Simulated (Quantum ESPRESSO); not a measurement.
# Magnetic state of YSi2Ir2 from several starts

Does YSi2Ir2 prefer parallel or opposed moments, or none?

Program: Quantum ESPRESSO 7.5. Level of theory: PBE; plane waves with GBRV 1.5 PBE potentials, no spin-orbit coupling. Results are calculated unless marked as measured.

The database entry behind the starting cell differs from later determinations by our own check (c about 0.9 % long), so it need not match the best structure at ambient conditions.

## (1) The structure

It takes space group I4/mmm (No. 139, tetragonal). Conventional cell: a = 4.050 Å, b = 4.050 Å, c = 9.905 Å, α = 90.00°, β = 90.00°, γ = 90.00°. Nearest to Y lie 10 Si at 3.12 to 3.71 Å and 8 Ir at 3.20 Å. Nearest to Si lie 4 Ir at 2.37 Å and 1 Si at 2.48 Å and 5 Y at 3.12 to 3.71 Å. Ir has 4 Si at 2.37 Å and 4 Ir at 2.86 Å and 4 Y at 3.20 Å nearest. Farther neighbours are not listed.

The cell comes from the Crystallography Open Database.

## (2) Run 1, typed as ferro ++

The signs are those of the starting moments on the seeded atoms, the atoms that are given a moment.

pw.in reads:

```
&CONTROL
  calculation = 'scf'
  prefix = 'pwscf'
  outdir = './tmp'
  pseudo_dir = './pseudo'
  disk_io = 'nowf'
/
&SYSTEM
  ibrav = 0
  celldm(1) = 8
  nat = 5
  ntyp = 3
  ecutwfc = 40
  ecutrho = 280
  nbnd = 35
  occupations = 'smearing'
  smearing = 'fd'
  degauss = 0.00367493
  nspin = 2
  starting_magnetization(1) = 0
  starting_magnetization(2) = 0
  starting_magnetization(3) = 0.0667
/
&ELECTRONS
  conv_thr = 1d-08
  electron_maxstep = 150
  mixing_beta = 0.3
/
ATOMIC_SPECIES
Y      88.9058 y_pbe_v1.4.uspp.F.UPF
Si     28.0850 si_pbe_v1.uspp.F.UPF
Ir    192.2170 ir_pbe_v1.2.uspp.F.UPF
CELL_PARAMETERS alat
  -0.4783369252959    0.4783369252959    1.1698585790261
   0.4783369252959   -0.4783369252959    1.1698585790261
   0.4783369252959    0.4783369252959   -1.1698585790261
ATOMIC_POSITIONS crystal
Y       0.0000000000    0.0000000000    0.0000000000
Si      0.3750000000    0.3750000000    0.0000000000
Si      0.6250000000    0.6250000000    0.0000000000
Ir      0.7500000000    0.2500000000    0.5000000000
Ir      0.2500000000    0.7500000000    0.5000000000
K_POINTS automatic
10 10 10 0 0 0
```

Run with:

```
$ OMP_NUM_THREADS=1 mpirun -n 4 pw.x -nk 4 -in pw.in > pw.out
```

Log:

```text
Program PWSCF v.7.5 starts

     Message from routine setup:
     using ibrav=0 with symmetry is DISCOURAGED, use correct ibrav instead

     K-points division:     npool     =       4
     Subspace diagonalization in iterative solution of the eigenvalue problem:

     G-vector sticks info
     --------------------
     sticks:   dense  smooth     PW     G-vecs:    dense   smooth      PW
     Sum        2245    1285    451                43425    18809    3903

     Using Slab Decomposition

     bravais-lattice index     =            0
     lattice parameter (alat)  =       8.0000  a.u.
     unit-cell volume          =     548.1900 (a.u.)^3
     number of atoms/cell      =            5
     number of atomic types    =            3
     number of electrons       =        49.00
     number of Kohn-Sham states=           35
     kinetic-energy cutoff     =      40.0000  Ry
     charge density cutoff     =     280.0000  Ry
     scf convergence threshold =      1.0E-08
     mixing beta               =       0.3000
     number of iterations used =            8  plain     mixing
     Exchange-correlation= SLA  PW   PBE  PBE
                           (   1   4   3   4   0   0   0)

     celldm(1)=   8.000000  celldm(2)=   0.000000  celldm(3)=   0.000000
     celldm(4)=   0.000000  celldm(5)=   0.000000  celldm(6)=   0.000000

     crystal axes: (cart. coord. in units of alat)
               a(1) = (  -0.478337   0.478337   1.169859 )
               a(2) = (   0.478337  -0.478337   1.169859 )
               a(3) = (   0.478337   0.478337  -1.169859 )

     reciprocal axes: (cart. coord. in units 2 pi/alat)
               b(1) = ( -0.000000  1.045288  0.427402 )
               b(2) = (  1.045288 -0.000000  0.427402 )
               b(3) = (  1.045288  1.045288  0.000000 )

     PseudoPot. # 1 for Y  read from file:
     y_pbe_v1.4.uspp.F.UPF
     Pseudo is Ultrasoft + core correction, Zval = 11.0
     Generated by new atomic code, or converted to UPF format
     Using radial grid of  885 points,  6 beta functions with:
                l(1) =   0
                l(2) =   0
                l(3) =   1
                l(4) =   1
                l(5) =   2
                l(6) =   2
     Q(r) pseudized with  8 coefficients,  rinner =    1.200   1.200   1.200
                                                       1.200   1.200

     PseudoPot. # 2 for Si read from file:
     si_pbe_v1.uspp.F.UPF
     Pseudo is Ultrasoft + core correction, Zval =  4.0
     Generated by new atomic code, or converted to UPF format
     Using radial grid of  899 points,  6 beta functions with:
                l(1) =   0
                l(2) =   0
                l(3) =   1
                l(4) =   1
                l(5) =   2
                l(6) =   2
     Q(r) pseudized with  8 coefficients,  rinner =    0.900   0.900   0.900
                                                       0.900   0.900

     PseudoPot. # 3 for Ir read from file:
     ir_pbe_v1.2.uspp.F.UPF
     Pseudo is Ultrasoft + core correction, Zval = 15.0
     Generated by new atomic code, or converted to UPF format
     Using radial grid of  983 points,  7 beta functions with:
                l(1) =   0
                l(2) =   0
                l(3) =   1
                l(4) =   1
                l(5) =   1
                l(6) =   2
                l(7) =   2
     Q(r) pseudized with  8 coefficients,  rinner =    1.400   1.400   1.400
                                                       1.400   1.400

     atomic species   valence    mass     pseudopotential
     Y                11.00    88.90580     Y ( 1.00)
     Si                4.00    28.08500     Si( 1.00)
     Ir               15.00   192.21700     Ir( 1.00)

     Starting magnetic structure
     atomic species   magnetization
     Y               0.000
     Si              0.000
     Ir              0.067

     16 Sym. Ops., with inversion, found

   Cartesian axes

     site n.     atom                  positions (alat units)
         1        Y      tau(   1) = (   0.0000000   0.0000000   0.0000000  )
         2        Si     tau(   2) = (   0.0000000   0.0000000   0.8773939  )
         3        Si     tau(   3) = (   0.0000000   0.0000000   1.4623232  )
         4        Ir     tau(   4) = (   0.0000000   0.4783369   0.5849293  )
         5        Ir     tau(   5) = (   0.4783369   0.0000000   0.5849293  )

     number of k points=   102  Fermi-Dirac smearing, width (Ry)=  0.0037

     Number of k-points >= 100: set verbosity='high' to print them.

     Dense  grid:    43425 G-vectors     FFT dimensions: (  60,  60,  60)

     Smooth grid:    18809 G-vectors     FFT dimensions: (  45,  45,  45)

     Generating pointlists ...
     new r_m :   0.3040 (alat units)  2.4321 (a.u.) for type    1
     new r_m :   0.2313 (alat units)  1.8502 (a.u.) for type    2
     new r_m :   0.2313 (alat units)  1.8502 (a.u.) for type    3

     Initial potential from superposition of free atoms

     starting charge      47.9941, renormalised to      49.0000

     negative rho (up, down):  3.899E-01 3.408E-01
     Starting wfcs are   45 randomized atomic wfcs

     Self-consistent Calculation

     iteration #  1     ecut=    40.00 Ry     beta= 0.30
     Davidson diagonalization with overlap
     ethr =  1.00E-02,  avg # of iterations =  3.5

     negative rho (up, down):  3.536E-01 3.147E-01

     total energy              =    -475.24350084 Ry
     estimated scf accuracy    <       3.26396555 Ry

     total magnetization       =     0.43 Bohr mag/cell
     absolute magnetization    =     0.62 Bohr mag/cell

     iteration #  2     ecut=    40.00 Ry     beta= 0.30
     Davidson diagonalization with overlap
     ethr =  6.66E-03,  avg # of iterations =  2.0

     negative rho (up, down):  3.502E-01 3.162E-01

     total energy              =    -475.87269005 Ry
     estimated scf accuracy    <       0.69665863 Ry

     total magnetization       =     0.41 Bohr mag/cell
     absolute magnetization    =     0.53 Bohr mag/cell

     iteration #  3     ecut=    40.00 Ry     beta= 0.30
     Davidson diagonalization with overlap
     ethr =  1.42E-03,  avg # of iterations =  1.2

     negative rho (up, down):  3.329E-01 3.124E-01

     total energy              =    -475.94792069 Ry
     estimated scf accuracy    <       0.07503653 Ry

     total magnetization       =     0.13 Bohr mag/cell
     absolute magnetization    =     0.31 Bohr mag/cell

     [... further iterations left out ...]

     iteration # 10     ecut=    40.00 Ry     beta= 0.30
     Davidson diagonalization with overlap
     ethr =  3.46E-09,  avg # of iterations =  4.6

     negative rho (up, down):  3.185E-01 3.184E-01

     total energy              =    -475.96203320 Ry
     estimated scf accuracy    <       0.00000049 Ry

     total magnetization       =     0.00 Bohr mag/cell
     absolute magnetization    =     0.00 Bohr mag/cell

     iteration # 11     ecut=    40.00 Ry     beta= 0.30
     Davidson diagonalization with overlap
     ethr =  1.01E-09,  avg # of iterations =  2.0

     negative rho (up, down):  3.184E-01 3.184E-01

     total energy              =    -475.96203345 Ry
     estimated scf accuracy    <       0.00000002 Ry

     total magnetization       =     0.00 Bohr mag/cell
     absolute magnetization    =     0.00 Bohr mag/cell

     iteration # 12     ecut=    40.00 Ry     beta= 0.30
     Davidson diagonalization with overlap
     ethr =  4.92E-11,  avg # of iterations =  4.2

     negative rho (up, down):  3.184E-01 3.184E-01

     total energy              =    -475.96203352 Ry
     estimated scf accuracy    <       0.00000001 Ry

     total magnetization       =     0.00 Bohr mag/cell
     absolute magnetization    =     0.00 Bohr mag/cell

     iteration # 13     ecut=    40.00 Ry     beta= 0.30
     Davidson diagonalization with overlap
     ethr =  3.06E-11,  avg # of iterations =  2.1

     negative rho (up, down):  3.184E-01 3.184E-01

     Magnetic moment per site  (integrated on atomic sphere of radius R)
     atom   1 (R=0.304)  charge=  8.9621  magn=  0.0001
     atom   2 (R=0.231)  charge=  1.9799  magn=  0.0000
     atom   3 (R=0.231)  charge=  1.9799  magn=  0.0000
     atom   4 (R=0.231)  charge= 11.6366  magn=  0.0000
     atom   5 (R=0.231)  charge= 11.6366  magn=  0.0000

     End of self-consistent calculation

     Number of k-points >= 100: set verbosity='high' to print the bands.

     the Fermi energy is    16.4159 ev

!    total energy              =    -475.96203356 Ry
     estimated scf accuracy    <          3.7E-10 Ry
     smearing contrib. (-TS)   =      -0.00104575 Ry
     internal energy E=F+TS    =    -475.96098781 Ry

     The total energy is F=E-TS. E is the sum of the following terms:
     one-electron contribution =    -104.47983032 Ry
     hartree contribution      =      83.41762709 Ry
     xc contribution           =    -137.37393742 Ry
     ewald contribution        =    -317.52484715 Ry

     total magnetization       =     0.00 Bohr mag/cell
     absolute magnetization    =     0.00 Bohr mag/cell

     convergence has been achieved in  13 iterations

=------------------------------------------------------------------------------=
   JOB DONE.
=------------------------------------------------------------------------------=
```

The job ended after 3 min (4 MPI ranks of Arm Neoverse V1, shared host; peak memory 0.81 GiB; 12 min of CPU time).

Spin moment in the atom's sphere by atom:

```csv
atom,spin moment in the atom's sphere (μB)
Y1,0.0001
Si2,0.0000
Si3,0.0000
Ir4,0.0000
Ir5,0.0000
```

Read from the output:

* smearing term TS: 0.01423 eV
* magnetization: 0 μB
* absolute magnetization: 0 μB
* final state: non-magnetic

Valence density in the ac plane of the conventional cell at fractional y = 0.000, with atoms of Y and Si and Ir within 0.2 Å of it. It is the smooth field of the valence electrons, not physical close to the nuclei.

Ten even steps from '0' (-5.09 × 1e0 e/Å³) to '9' (5.70 × 1e0 e/Å³), each cell a mean:
```
67654444444576
66554444444556
54444444444444
44445555554444
44455799865444
44456960985544
55556996975555
45555677655554
54555555555545
54554444445544
55544444444455
55444444444455
55544444444455
45544444444554
54555444455545
54555555555554
55555799865555
45556960985554
44456996975544
44455677655444
44444555554444
55544444444455
77654444444567
57754444445676
```
Columns run along a (4.0 Å), rows up along c (9.9 Å), edges of the conventional cell, whose origin can differ from the input's. Atoms in or near the plane, at fractional coordinates: Y at (0.00, 0.00), Si at (0.00, 0.38), Si at (0.00, 0.62), Ir at (0.50, 0.75), Ir at (0.50, 0.25).

(Part 1 of 3 ends here.)

[Logs and program files are shortened in this print: banners, set-up blocks, solver, clock and traceback lines can be left out without a mark of their own.]

[Logs are printed without paths, hosts, clocks, repeated set-up lines and the standing remarks that a program may print on its own settings, such as how far it seeks lower states.]

[Hosts, paths, dates, database ids (printed as entryN), source tags and the programs' standing remarks are cut or masked in the printed files.]

[Where a cell is said to come from a database of computed structures, the database is the Materials Project.]
